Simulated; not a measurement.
# Charge state −1 of As_S in Ga2S3 (Cc)

One charge state (−1) of a substitutional impurity in Ga2S3 (Cc), run in a cell of 40 host atoms with 1 S taken out and 1 As put in.

Program: an electronic-structure code. Level of theory: plane-wave PAW DFT, PBEsol; relaxation and single points of a defect supercell at fixed charge in a uniform background. Results are calculated unless marked as measured.

### 1. Set-up

The cell holds 40 atoms: 16 Ga, 23 S and 1 As. Cell: a = 9.483 Å, b = 9.617 Å, c = 12.829 Å, α = 47.4°, β = 89.7°, γ = 84.4°. It derives from Ga2S3 (space group Cc). Nearest the centre at fractional (0.216, 0.779, 0.380): As21 at 0.00 Å, Ga5 at 2.31 Å, Ga13 at 2.31 Å, Ga1 at 2.33 Å, S38 at 3.51 Å, S27 at 3.59 Å, S30 at 3.62 Å, S36 at 3.63 Å. The cell carries charge −1.

Screening for the image-charge correction: ε∞ = principal values (6.13, 6.28, 6.46), ε0 = principal values (8.57, 9.32, 13.43), computed on the host (DFPT, PBEsol).

The cell's shortest repeat is 9.5 Å.

### 2. Relaxing the atoms, PBEsol

The atoms start from small random displacements. Forces are taken at one point at (¼, ¼, ¼). The cell holds 1 electron more than the neutral one, with a uniform background that keeps it neutral on the whole.

Contents of qm1.relax/input.yaml:

```yaml
crystal:
  lattice:
    - [-3.60433986, 6.3936477, 6.00532851]
    - [7.51825007, 0.0, 5.99686304]
    - [11.12258993, 6.3936477, -0.00846546]
  atoms:
    - { symbol: Ga, position: [0.32505028, 0.05559393, 0.24172776] }
    - { symbol: Ga, position: [0.32505028, 0.05559393, 0.74172776] }
    - { symbol: Ga, position: [0.82505028, 0.55559393, 0.24172776] }
    - { symbol: Ga, position: [0.82505028, 0.55559393, 0.74172776] }
    - { symbol: Ga, position: [0.00827224, 0.87237197, 0.42494972] }
    - { symbol: Ga, position: [0.00827224, 0.87237197, 0.92494972] }
    - { symbol: Ga, position: [0.50827224, 0.37237197, 0.42494972] }
    - { symbol: Ga, position: [0.50827224, 0.37237197, 0.92494972] }
    - { symbol: Ga, position: [0.00594654, 0.36562556, 0.09077642] }
    - { symbol: Ga, position: [0.00594654, 0.36562556, 0.59077642] }
    - { symbol: Ga, position: [0.50594654, 0.86562556, 0.09077642] }
    - { symbol: Ga, position: [0.50594654, 0.86562556, 0.59077642] }
    - { symbol: Ga, position: [0.15922358, 0.71234853, 0.24405346] }
    - { symbol: Ga, position: [0.15922358, 0.71234853, 0.74405346] }
    - { symbol: Ga, position: [0.65922358, 0.21234853, 0.24405346] }
    - { symbol: Ga, position: [0.65922358, 0.21234853, 0.74405346] }
    - { symbol: S, position: [0.36963043, 0.1252303, 0.03409942] }
    - { symbol: S, position: [0.36963043, 0.1252303, 0.53409942] }
    - { symbol: S, position: [0.86963043, 0.6252303, 0.03409942] }
    - { symbol: S, position: [0.86963043, 0.6252303, 0.53409942] }
    - { symbol: As, position: [0.21590058, 0.77896014, 0.38036957] }
    - { symbol: S, position: [0.21590058, 0.77896014, 0.88036957] }
    - { symbol: S, position: [0.71590058, 0.27896014, 0.38036957] }
    - { symbol: S, position: [0.71590058, 0.27896014, 0.88036957] }
    - { symbol: S, position: [0.04028686, 0.44651973, 0.37604038] }
    - { symbol: S, position: [0.04028686, 0.44651973, 0.87604038] }
    - { symbol: S, position: [0.54028686, 0.94651973, 0.37604038] }
    - { symbol: S, position: [0.54028686, 0.94651973, 0.87604038] }
    - { symbol: S, position: [0.37395962, 0.61284697, 0.20971314] }
    - { symbol: S, position: [0.37395962, 0.61284697, 0.70971314] }
    - { symbol: S, position: [0.87395962, 0.11284697, 0.20971314] }
    - { symbol: S, position: [0.87395962, 0.11284697, 0.70971314] }
    - { symbol: S, position: [0.05019046, 0.96692292, 0.03646361] }
    - { symbol: S, position: [0.05019046, 0.96692292, 0.53646361] }
    - { symbol: S, position: [0.55019046, 0.46692292, 0.03646361] }
    - { symbol: S, position: [0.55019046, 0.46692292, 0.53646361] }
    - { symbol: S, position: [0.21353639, 0.30357699, 0.19980954] }
    - { symbol: S, position: [0.21353639, 0.30357699, 0.69980954] }
    - { symbol: S, position: [0.71353639, 0.80357699, 0.19980954] }
    - { symbol: S, position: [0.71353639, 0.80357699, 0.69980954] }
  host:
    repeats: [1, 1, 1]
    atoms:
      - { symbol: Ga, position: [0.32505028, 0.05559393, 0.24172776] }
      - { symbol: Ga, position: [0.32505028, 0.05559393, 0.74172776] }
      # ... 38 more atoms of the perfect host
total_charge: -1
basis:
  ecutwfc: 420
  xc_grid: 2
hamiltonian:
  xc: pbesol
kpoints:
  mp_grid: { grid: [1, 1, 1], shift: [0.25, 0.25, 0.25] }
scf:
  occupations: { method: fixed }
  max_iter: 100
output:
  forces: true
  charged_corrections:
    epsilon: [[6.16, 0.0, -0.09], [0.0, 6.28, 0.0], [-0.09, 0.0, 6.43]]
    static_epsilon: [[9.45, 0.0, -1.87], [0.0, 9.32, 0.0], [-1.87, 0.0, 12.55]]
    defect_position: [0.212837, 0.784322, 0.375729]
relax:
  f_tol: 0.01
  max_steps: 80
  random_displacement: { seed: 9944 }
checkpoint:
  write: "../qm1.relax.run"
  compress: false
  write_wavefunctions: true
  write_every: 100000
```

Command:

```sh
$ dft run input.yaml --threads 2 --pin off --max-ram 3768MiB --backend cpu --events-out ev --progress --plain --runs-dir out
```

Numbers of over 12 decimals in the logs are rounded to 6 here.

The program printed:

```text
[... repeated set-up lines and file paths are left out, and long positions are rounded to six places ...]
Engine: dft, aarch64-unknown-linux-gnu
Pseudopotentials: kind: paw
Pseudopotential: Ga, paw, valence charge 13, recommended cutoff 420 eV (normal), Ga.paw
Pseudopotential: S, paw, valence charge 6, recommended cutoff 420 eV (normal), S.paw
Pseudopotential: As, paw, valence charge 15, recommended cutoff 420 eV (normal), As.paw
Functional definition: PBEsol
  exchange = pbesol_x
  correlation = pbesol_c
Crystal: 40 atoms, lattice volume = 853.735 Å³
Basis set: ecut = 420 eV, 16707 PW (Γ), exchange–correlation on 128×144×180 points (8 copies of the dense FFT grid, shifted against one another)
Bands: 221, of which v1, the nominal top of the filled ones, is band 181 counted from 1 (180 counted from 0)
Symmetry: 1 space group operations
k-points: 1
Non-local potential: Ga, projectors of the file, l = 0: 2, l = 1: 2, l = 2: 3, l = 3: 1
Non-local potential: S, projectors of the file, l = 0: 2, l = 1: 2, l = 2: 2
Non-local potential: As, projectors of the file, l = 0: 2, l = 1: 2, l = 2: 3, l = 3: 1
PAW form: soft (Blöchl's): semilocal exchange-correlation on the pseudo side does not see the compensation charge
PAW frozen core: Ga, regenerated for the run's functional, and the local potential with it (the file was generated under x = pbe(κ = 0.804, μ = 0.219515), c = pbe(β = 0.066725))
PAW frozen core: S, regenerated for the run's functional, and the local potential with it (the file was generated under x = pbe(κ = 0.804, μ = 0.219515), c = pbe(β = 0.066725))
PAW frozen core: As, regenerated for the run's functional, and the local potential with it (the file was generated under x = pbe(κ = 0.804, μ = 0.219515), c = pbe(β = 0.066725))
PAW one-centre angular grid: Ga, 590 points (default); XC on 64 Gauss nodes
PAW one-centre angular grid: S, 110 points (default); XC on 64 Gauss nodes
PAW one-centre angular grid: As, 590 points (default); XC on 64 Gauss nodes
Initial density: superposition of atomic densities (neutral atoms scaled as one to the charged cell's electrons: chi_scale 0, normalization atom), corrected by the library's trained network
Initial wavefunctions: pseudopotential atomic-orbital guess
Functional: x = pbesol(κ = 0.804, μ = 0.123457), c = pbesol(β = 0.046)
SCF iter   1: F=—  HF=-85075.598960 eV  |F-HF|=—  |Δ(HF+E_count)|=         —  Δρ=1.13e-2  dr2=7.59e-1  ethr=1.77e-3  ⟨swp⟩=5.0  Hψ=764  notcnv=0  defer=37
preconditioner: auto → Resta (q_TF=auto, 2.365 Å⁻¹)  ε∞=4.1  [insulator: Δε(μ)=1.881 eV  Ē_g=13.547 eV  n_scr=196 (ndim 8)  ℏωp=23.8 eV  f_vac=0.021  ε∞_Penn≈4.1]
SCF iter   2: F=—  HF=-85075.327218 eV  |F-HF|=—  |Δ(HF+E_count)|=   2.72e-1  Δρ=3.25e-3  dr2=1.09e-1  ethr=2.10e-4  ⟨swp⟩=2.0  Hψ=420  notcnv=0  defer=38
SCF iter   3: F=—  HF=-85075.279658 eV  |F-HF|=—  |Δ(HF+E_count)|=   4.76e-2  Δρ=1.76e-3  dr2=3.29e-2  ethr=3.01e-5  ⟨swp⟩=2.0  Hψ=365  notcnv=0  defer=38
SCF iter   4: F=—  HF=-85075.271421 eV  |F-HF|=—  |Δ(HF+E_count)|=   8.24e-3  Δρ=5.72e-4  dr2=2.90e-3  ethr=9.09e-6  ⟨swp⟩=2.0  Hψ=365  notcnv=0  defer=38
SCF iter   5: F=—  HF=-85075.273079 eV  |F-HF|=—  |Δ(HF+E_count)|=   1.66e-3  Δρ=1.37e-4  dr2=1.59e-4  ethr=8.02e-7  ⟨swp⟩=2.0  Hψ=370  notcnv=0  defer=38
SCF iter   6: F=—  HF=-85075.273638 eV  |F-HF|=—  |Δ(HF+E_count)|=   5.59e-4  Δρ=4.26e-5  dr2=2.69e-5  ethr=4.40e-8  ⟨swp⟩=2.0  Hψ=402  notcnv=0  defer=34
SCF iter   7: F=—  HF=-85075.273645 eV  |F-HF|=—  |Δ(HF+E_count)|=   6.62e-6  Δρ=2.13e-5  dr2=4.16e-6  ethr=7.42e-9  ⟨swp⟩=2.0  Hψ=368  notcnv=0  defer=34
SCF iter   8: F=-85075.273651 eV  HF=-85075.273652 eV  |F-HF|=7.92e-7  |Δ(HF+E_count)|=   7.07e-6  Δρ=9.33e-6  dr2=9.53e-7  ethr=6.91e-10  ⟨swp⟩=4.0  Hψ=768  notcnv=0
SCF 1 converged in 8 iterations: F = -85075.273651 eV  dr2 = 9.53e-7
  greatest PAW one-centre occupation: 0.999 electrons in one spin orbital (limit 2), on the As atom at site 20 (counted from 0), in its partial waves of l = 2
relax step   1: F+E_penalty+E_count = -85075.27365082 eV  Δ(F+E_penalty+E_count) = +0.000e0 eV  max|allowed force component| = 1.617e0 eV/Å  Δτ_max = 0.0000 Å  (8 SCF iters, dr2 threshold 2.50e-6 eV, accepted)
[... the SCF cycles and remarks between the steps are left out from here to the last step ...]
relax step   2: F+E_penalty+E_count = -85076.17997391 eV  Δ(F+E_penalty+E_count) = -9.063e-1 eV  max|allowed force component| = 7.128e-1 eV/Å  Δτ_max = 0.1992 Å  (5 SCF iters, dr2 threshold 1.00e-4 eV, accepted)
relax step   3: F+E_penalty+E_count = -85076.41013371 eV  Δ(F+E_penalty+E_count) = -2.302e-1 eV  max|allowed force component| = 1.646e-1 eV/Å  Δτ_max = 0.1903 Å  (5 SCF iters, dr2 threshold 3.18e-5 eV, accepted)
relax step   4: F+E_penalty+E_count = -85076.43466679 eV  Δ(F+E_penalty+E_count) = -2.453e-2 eV  max|allowed force component| = 7.942e-2 eV/Å  Δτ_max = 0.0347 Å  (6 SCF iters, dr2 threshold 1.69e-6 eV, accepted)
relax step   5: F+E_penalty+E_count = -85076.43827602 eV  Δ(F+E_penalty+E_count) = -3.609e-3 eV  max|allowed force component| = 1.217e-1 eV/Å  Δτ_max = 0.0689 Å  (7 SCF iters, dr2 threshold 3.94e-7 eV, accepted)
relax step   6: F+E_penalty+E_count = -85076.44543373 eV  Δ(F+E_penalty+E_count) = -7.158e-3 eV  max|allowed force component| = 2.886e-2 eV/Å  Δτ_max = 0.0302 Å  (5 SCF iters, dr2 threshold 3.45e-6 eV, accepted)
relax step   7: F+E_penalty+E_count = -85076.44638329 eV  Δ(F+E_penalty+E_count) = -9.496e-4 eV  max|allowed force component| = 1.725e-2 eV/Å  Δτ_max = 0.0175 Å  (6 SCF iters, accepted)
SCF iter   1: F=—  HF=-85076.446168 eV  |F-HF|=—  |Δ(HF+E_count)|=         —  Δρ=3.07e-4  dr2=3.21e-4  ethr=7.41e-7  ⟨swp⟩=5.0  Hψ=502  notcnv=0  defer=38
SCF iter   2: F=—  HF=-85076.446108 eV  |F-HF|=—  |Δ(HF+E_count)|=   6.05e-5  Δρ=1.55e-4  dr2=8.25e-5  ethr=8.86e-8  ⟨swp⟩=1.0  Hψ=242  notcnv=0  defer=37
SCF iter   3: F=—  HF=-85076.446527 eV  |F-HF|=—  |Δ(HF+E_count)|=   4.19e-4  Δρ=1.63e-5  dr2=3.07e-6  ethr=2.28e-8  ⟨swp⟩=2.0  Hψ=345  notcnv=0  defer=33
SCF iter   4: F=—  HF=-85076.446527 eV  |F-HF|=—  |Δ(HF+E_count)|=   4.62e-8  Δρ=7.70e-6  dr2=5.60e-7  ethr=8.48e-10  ⟨swp⟩=2.0  Hψ=369  notcnv=0  defer=33
SCF iter   5: F=-85076.446527 eV  HF=-85076.446527 eV  |F-HF|=3.91e-8  |Δ(HF+E_count)|=   2.47e-7  Δρ=2.89e-6  dr2=7.41e-8  ethr=2.76e-11  ⟨swp⟩=2.0  Hψ=775  notcnv=0
SCF 8 converged in 5 iterations: F = -85076.446527 eV  dr2 = 7.41e-8
relax step   8: F+E_penalty+E_count = -85076.44652657 eV  Δ(F+E_penalty+E_count) = -1.433e-4 eV  max|allowed force component| = 6.643e-3 eV/Å  Δτ_max = 0.0060 Å  (5 SCF iters, accepted)
NSCF: frozen V_eff on 1 k-points
the band table was solved once a step of the walk had ended and its energy, with any forces and stress, was formed, with the checks that follow a solve (1013 applications of the Hamiltonian). They found nothing against the state; [...]
SCF converged after 5 iterations
Free energy (F): -85076.446527 eV
Harris-Foulkes:  -85076.446527 eV  (|F-HF|=3.91e-8)
Internal energy: -85076.446527 eV  (E = F + TS)
E sigma→0 (E₀):  -85076.446527 eV
Fermi energy:    5.814364 eV
--- Per-component energies (eV) ---
  E_band       = -1654.165538
  E_kinetic    = 4414.090480
  E_local      = -42362.376152  (includes V_loc(G=0)·N_el)
  E_nonlocal   = 6838.447343
  E_hartree    = 19494.787141
  E_xc         = -3384.796066
  E_vxc        = -3017.909181  (∫ρ·V_xc dr)
  E_paw        = -46452.451478  (= ΣΔE_a)
  E_vpaw       = -6515.991051  (= ΣTr[D̂ρ^β])
  E_aug_tail   = -0.001888  (compensation charges beyond the density's cutoff)
  E_ewald      = -23640.344816
  E_core_change = 16.198908  (= ΣΔE_core)
  E_smearing   = -0.000000  (= −TS)
  E_closure    = -0.000000  (closes the sum)
  E_deformation_potential = -12.282304  (in the stress; not in F)
  Σ components = -85076.446527   (vs F -85076.446527, Δ=0.00e0)
--- Forces (eV/Å), atoms counted from 1 ---
  atom   1  Ga    -0.00278292     0.00039535     0.00291285
  atom   2  Ga     0.00098114     0.00322227     0.00035180
  atom   3  Ga     0.00370738     0.00664323    -0.00000055
  atom   4  Ga     0.00208326    -0.00008692     0.00327996
  atom   5  Ga     0.00268643     0.00052520    -0.00185926
  atom   6  Ga     0.00633487    -0.00385093     0.00279740
  atom   7  Ga     0.00131189    -0.00469770    -0.00015083
  atom   8  Ga     0.00278751     0.00048124     0.00005936
  atom   9  Ga    -0.00561293     0.00032676     0.00133817
  atom  10  Ga     0.00103616    -0.00263796    -0.00470319
  atom  11  Ga    -0.00110466    -0.00492263    -0.00107056
  atom  12  Ga    -0.00124366     0.00255790    -0.00354176
  atom  13  Ga     0.00045950     0.00027806    -0.00227651
  atom  14  Ga    -0.00420111     0.00120112    -0.00379652
  atom  15  Ga    -0.00006872    -0.00254328    -0.00270570
  atom  16  Ga    -0.00255831     0.00448835    -0.00096379
  atom  17  S      0.00257346     0.00201081    -0.00170737
  atom  18  S     -0.00169658     0.00145602    -0.00108413
  atom  19  S     -0.00144747     0.00280218    -0.00158903
  atom  20  S     -0.00017525     0.00099160     0.00091231
  atom  21  As     0.00150078     0.00378293    -0.00459606
  atom  22  S      0.00017360    -0.00074110    -0.00149454
  atom  23  S     -0.00048236    -0.00080870     0.00188825
  atom  24  S      0.00013706    -0.00373877    -0.00097233
  atom  25  S     -0.00231864    -0.00480376     0.00209756
  atom  26  S      0.00052850     0.00131431     0.00144705
  atom  27  S     -0.00045043    -0.00152243     0.00233201
  atom  28  S     -0.00221419     0.00018623     0.00169864
  atom  29  S     -0.00117567     0.00210169     0.00191026
  atom  30  S      0.00262887     0.00063276    -0.00042014
  atom  31  S      0.00359922    -0.00049320    -0.00229832
  atom  32  S     -0.00646182     0.00047637     0.00487157
  atom  33  S     -0.00111605     0.00099691    -0.00008597
  atom  34  S     -0.00381553     0.00009271     0.00143585
  atom  35  S      0.00168836    -0.00064072     0.00043251
  atom  36  S     -0.00051108     0.00082977     0.00231875
  atom  37  S      0.00548365    -0.00383289     0.00396956
  atom  38  S     -0.00111830    -0.00133929    -0.00155825
  atom  39  S     -0.00335886     0.00170417     0.00163997
  atom  40  S      0.00420814    -0.00283805    -0.00083319
  max |Σ_I F_I| component: 1.42e-5 eV/Å
--- Charged-cell corrections in eV (Makov–Payne, q = -1.000 e, ε = [[9.450, 0.000, -1.870], [0.000, 9.320, 0.000], [-1.870, 0.000, 12.550]]) ---
  F (periodic)     = -85076.446527  (uncorrected; the corrections below are reported, never added to it)
  E_corr1          = +0.209135  (monopole, q²α_M/2ε̄L, of the cell on which ε is isotropic)
  F Makov-Payne    = -85076.237391  (F + E_corr1; no measured alignment; for a localised charge, not one spread in a band: unchecked)
  no potential alignment in this run, which stands beside a crystal: run the host's input off dft write-host-input, and read the two finished runs by dft place-levels (neither reads a slab, a wire or a sheet, whose cell leaves a vacuum)
--- Band table (eV) ---
  k-point 0: bands = ["-28.3122", "-28.3048", "-28.2923", "-28.2790", [... 213 left out ...] "11.3659", "11.3715", "11.4675", "11.5688"]
--- Relaxed structure (8 steps of the walk, 8 accepted, 0 SCFs on fresh bases) ---
  F+E_penalty+E_count = -85076.44652657 eV   max|allowed force component| = 6.643e-3 eV/Å
  atoms:
    - { symbol: Ga, position: [0.315240, 0.047055, 0.244804] }
    - { symbol: Ga, position: [0.321459, 0.057572, 0.738631] }
    - { symbol: Ga, position: [0.824605, 0.556500, 0.240840] }
    - { symbol: Ga, position: [0.822955, 0.559159, 0.737810] }
    - { symbol: Ga, position: [0.019098, 0.865409, 0.426176] }
    - { symbol: Ga, position: [0.009049, 0.871466, 0.927072] }
    - { symbol: Ga, position: [0.506490, 0.375928, 0.419359] }
    - { symbol: Ga, position: [0.508067, 0.372565, 0.926125] }
    - { symbol: Ga, position: [0.006415, 0.365007, 0.091159] }
    - { symbol: Ga, position: [-0.000418, 0.370170, 0.586461] }
    - { symbol: Ga, position: [0.502562, 0.866911, 0.088883] }
    - { symbol: Ga, position: [0.505727, 0.870586, 0.585850] }
    - { symbol: Ga, position: [0.162371, 0.711810, 0.252034] }
    - { symbol: Ga, position: [0.156222, 0.717772, 0.740517] }
    - { symbol: Ga, position: [0.663672, 0.214036, 0.243218] }
    - { symbol: Ga, position: [0.658338, 0.213498, 0.742642] }
    - { symbol: S, position: [0.371021, 0.128188, 0.031318] }
    - { symbol: S, position: [0.367012, 0.127917, 0.531124] }
    - { symbol: S, position: [0.869395, 0.625331, 0.033603] }
    - { symbol: S, position: [0.863419, 0.627228, 0.531965] }
    - { symbol: As, position: [0.240353, 0.737217, 0.414660] }
    - { symbol: S, position: [0.215355, 0.779903, 0.878996] }
    - { symbol: S, position: [0.716874, 0.279800, 0.380552] }
    - { symbol: S, position: [0.714255, 0.282268, 0.877608] }
    - { symbol: S, position: [0.037102, 0.445648, 0.375250] }
    - { symbol: S, position: [0.036774, 0.452191, 0.872876] }
    - { symbol: S, position: [0.539288, 0.957757, 0.370931] }
    - { symbol: S, position: [0.536411, 0.951706, 0.872101] }
    - { symbol: S, position: [0.374145, 0.612250, 0.204433] }
    - { symbol: S, position: [0.374041, 0.615938, 0.711024] }
    - { symbol: S, position: [0.876903, 0.111940, 0.211397] }
    - { symbol: S, position: [0.872802, 0.110715, 0.712258] }
    - { symbol: S, position: [0.056652, 0.963791, 0.038380] }
    - { symbol: S, position: [0.042504, 0.969353, 0.536801] }
    - { symbol: S, position: [0.561059, 0.471421, 0.032486] }
    - { symbol: S, position: [0.556308, 0.468749, 0.531304] }
    - { symbol: S, position: [0.220014, 0.317715, 0.183637] }
    - { symbol: S, position: [0.206668, 0.300088, 0.701634] }
    - { symbol: S, position: [0.713317, 0.809505, 0.192372] }
    - { symbol: S, position: [0.711697, 0.805947, 0.698233] }
```

Wall time 98 s (2 threads of Arm Neoverse V2, shared host); peak memory 1.4 GiB.

Step by step:

```tsv
step	energy less that of the first step (eV)	largest force component (eV/Å)
1	0.0000	1.6168
2	-0.9063	0.7128
3	-1.1365	0.1646
4	-1.1610	0.0794
5	-1.1646	0.1217
6	-1.1718	0.0289
7	-1.1727	0.0172
8	-1.1729	0.0066
```

The atoms that moved most (Å, from the sites as typed, ahead of the random displacement, the mean shift of all atoms taken out):

```tsv
atom	dx	dy	dz	length
As21	-0.015	0.380	-0.109	0.396
S37	-0.092	-0.057	0.119	0.160
Ga1	0.011	-0.039	-0.115	0.122
Ga5	-0.072	0.082	0.018	0.111
Ga13	0.079	0.076	0.010	0.110
S35	-0.044	0.049	0.087	0.109
S34	0.055	-0.042	-0.037	0.079
S38	0.024	-0.028	-0.067	0.077
```

Final coordinates:

```xyz
40
Lattice="-3.6043 6.3936 6.0053 7.5183 0.0000 5.9969 11.1226 6.3936 -0.0085" Properties=species:S:1:pos:R:3 pbc="T T T"
Ga    1.9404    3.5807    2.1732
Ga    7.4897    6.7778    2.2695
Ga    3.8905    6.8121    8.2872
Ga    9.4440    9.9790    8.2891
Ga   11.1777    2.8469    5.3008
Ga   16.8307    5.9852    5.2726
Ga    5.6651    5.9196    5.2925
Ga   11.2707    9.1697    5.2775
Ga    3.7350    0.6239    2.2266
Ga    9.3075    3.7470    2.2124
Ga    5.6949    3.7815    8.2160
Ga   11.2386    6.9792    8.2529
Ga    7.5696    2.6496    5.2416
Ga   13.0698    5.7334    5.2363
Ga    1.9223    5.7983    5.2671
Ga    7.4924    8.9574    5.2276
S    -0.0252    2.5724    2.9966
S     5.5464    5.7424    2.9666
S     1.9415    5.7735    8.9707
S     7.5204    8.9216    8.9420
As    9.2884    4.1879    5.8609
S    14.8640    6.9969    5.9628
S     3.7525    7.0166    5.9798
S     9.3090   10.1778    5.9746
S     7.3905    2.6364    2.8921
S    12.9758    5.8160    2.9252
S     9.3826    5.8196    8.9790
S    14.9218    9.0055    8.9212
S     5.5283    3.6992    5.9167
S    11.1910    6.9375    5.9339
S     0.0322    6.9582    5.9356
S     5.6087   10.1343    5.8994
S     7.4687    0.6076    6.1196
S    13.1053    3.7039    6.0638
S     1.8833    3.7949    6.1961
S     7.4285    6.9538    6.1473
S     3.6382    2.5808    3.2250
S     9.3152    5.8074    3.0348
S     5.6547    5.7907    9.1366
S    11.2603    9.0146    9.1012
```

The largest force component ends at 0.0066 eV/Å, within the tolerance of 0.01 eV/Å. The energy fell by 1.17 eV, counted from the randomly displaced start.

Neighbours of As21 at the end:

```tsv
atom	distance (Å)
Ga5	2.384
Ga13	2.388
Ga1	2.394
S38	3.257
S30	3.345
S36	3.345
S27	3.521
Ga10	3.675
```

[end of part 1 of 2]

[Logs are printed without paths, hosts, clocks, repeated set-up lines and the standing remarks that a program may print on its own settings, such as how far it seeks lower states.]

[Hosts, paths, dates, database ids (printed as entryN), source tags and the programs' standing remarks are cut or masked in the printed files.]

[A defect's name tells the site on which it was built; relaxed atoms can leave that site.]

[For some hosts the program warned that the k-mesh of the response run may be too coarse for force constants and the static dielectric constant; such warnings are not shown here.]
